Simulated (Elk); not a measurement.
**AlP (F-43m): how ε∞ follows the gap**

The empty bands of AlP (F-43m) are shifted up rigidly by Δ, and ε∞ is computed for each shift.

Cell: a, b, c = 3.854, 3.854, 3.854 Å (primitive vectors), 2 atoms.

Method: Elk 11.2.3 (patched build), PBE, independent particles, k-mesh 11×11×11, Lorentzian half width 0.15 eV.

Launch of the response step: `OMP_NUM_THREADS=4 elk`. The series took 21 s in all, its band step included, on 4 threads of Arm Neoverse V2, with other jobs on the host.

| Δ (eV) | ε∞ |
| --- | --- |
| 0.00 | 8.591 |
| 0.25 | 8.230 |
| 0.50 | 7.902 |
| 0.75 | 7.604 |
| 1.00 | 7.331 |
| 1.50 | 6.850 |
| 2.00 | ? |
| 3.00 | 5.772 |

With one effective transition at E₀ and fixed dipole strength, ε∞ − 1 = A/(E₀ + Δ), so 1/(ε∞ − 1) is linear in Δ.

Working, on the rows shown:

| x = Δ (eV) | y = 1/(ε∞ − 1) |
| --- | --- |
| 0 | 0.131735 |
| 0.25 | 0.138313 |
| 0.5 | 0.144886 |
| 0.75 | 0.151423 |
| 1 | 0.157953 |
| 1.5 | 0.17094 |
| 3 | 0.209556 |

Means: x̄ = 1, ȳ = 0.15783. Σ(x − x̄)(y − ȳ) = 0.1588, Σ(x − x̄)² = 6.125. Slope = 0.1588 / 6.125 = 0.02593; intercept = ȳ − slope · x̄ = 0.1319. Turned back into ε∞, the line misses the rows shown by at most 0.0095.

**Question.** What does the fit predict for the withheld row, and how well does it do?

**Answer.** At x = 2 the line gives y = 0.18376, that is 6.442. The run gave 6.439, so the interpolation is off by 0.0029, 0.1 % of the range in the table.

Refitted with all rows, the slope is 0.02594 and the intercept 0.1319. These give E₀ = intercept/slope = 5.1 eV, far above the least direct gap of 3.34 eV: most of the screening comes from transitions well over the edge. Over the first step ε∞ falls by 17 % per eV. The cell comes from an older database entry, whose edges can be off by a per cent or so. Excitons are left out and so are local fields; PBE gaps are as a rule too small. The values come from a sum over the points of one k-mesh and carry its error, which grows as the direct gap shrinks.
